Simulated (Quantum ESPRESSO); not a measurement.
# Calculated records

Some values are withheld and marked by numbers in brackets.

```json
{"subject": "BN (P6_3/mmc): modes at Γ and the response to a field", "lattice_ang": [[2.4891, 0.0, 0.0], [-1.2445, 2.1556, 0.0], [0.0, 0.0, 6.4828]], "atoms": [["B", 0.3333, 0.6667, 0.25], ["B", 0.6667, 0.3333, 0.75], ["N", 0.3333, 0.6667, 0.75], ["N", 0.6667, 0.3333, 0.25]], "method": "DFT LDA, scalar-relativistic, plane waves, PseudoDojo norm-conserving pseudopotentials", "program": "Quantum ESPRESSO 7.5", "settings_of_one_run": "cutoff 92 Ry, 12×12×4 k-mesh, fixed occupations, response threshold 1.00e-18, field response on, q point (0, 0, 0)", "notes": "The database entry behind the starting cell differs from later determinations by our own check (about 0.3 % short, minor phase). These are harmonic frequencies at zero temperature: anharmonic shifts and linewidths and thermal expansion are left out.", "results": {"space_group_after_relaxation": "P6_3/mmc", "volume_per_atom": "8.70 Å³", "gap_on_the_k_mesh": "4.09 eV", "highest_optical_zone_centre_mode_no_lo_to_term": "1386 cm⁻¹", "lowest_optical_zone_centre_mode": "50.5 cm⁻¹", "highest_mode_moved_by_the_lo_to_term": "[1]", "mean_high_frequency_dielectric_constant": "4.18", "largest_born_charge_in_size_third_of_the_trace": "2.07 e", "mean_static_dielectric_constant": "5.53", "imaginary_optical_modes_at_the_zone_centre_no_q_mesh_in_this_session": "none"}}
```

Q: Give the missing entries.

[1] highest mode moved by the LO-TO term (BN): 1618 cm⁻¹. Along the directions run, the highest mode that the macroscopic field moves lies at 1618 cm⁻¹.

Measured cost of this study's runs, whether or not they are used above (LDA, BN, 4 atoms), on shared hosts:

| program | run | k-mesh | cutoff | hardware | runs | wall time |
| --- | --- | --- | --- | --- | --- | --- |
| Quantum ESPRESSO's pw.x | SCF | 9×9×4 | 92 Ry | 4 MPI ranks of Arm Neoverse V1 | 1 | 7 s |
| Quantum ESPRESSO's pw.x | cell relaxation | 9×9×4 | 110 Ry | 4 MPI ranks of Arm Neoverse V1 | 1 | 72 s |
| Quantum ESPRESSO's pw.x | SCF | 12×12×4 | 92 Ry | 4 MPI ranks of Arm Neoverse V1 | 1 | 20 s |
| Quantum ESPRESSO's ph.x | phonons by linear response | 12×12×4 | 92 Ry | 4 MPI ranks of Arm Neoverse V1 | 1 | 3.7 min |
| Quantum ESPRESSO's dynmat.x | zone-centre modes, IR and Raman | 12×12×4 | 92 Ry | 1 thread of Arm Neoverse V1 | 4 | 0.45 s each |

Each time is that of one step. Some steps read the files of earlier runs, which need not all be listed here.

[Host names and launcher messages were left out of these logs when they were recorded.]

[Logs are printed without paths, hosts, clocks, repeated set-up lines and the standing remarks that a program may print on its own settings, such as how far it seeks lower states.]

[Hosts, paths, dates, database ids (printed as entryN), source tags and the programs' standing remarks are cut or masked in the printed files.]
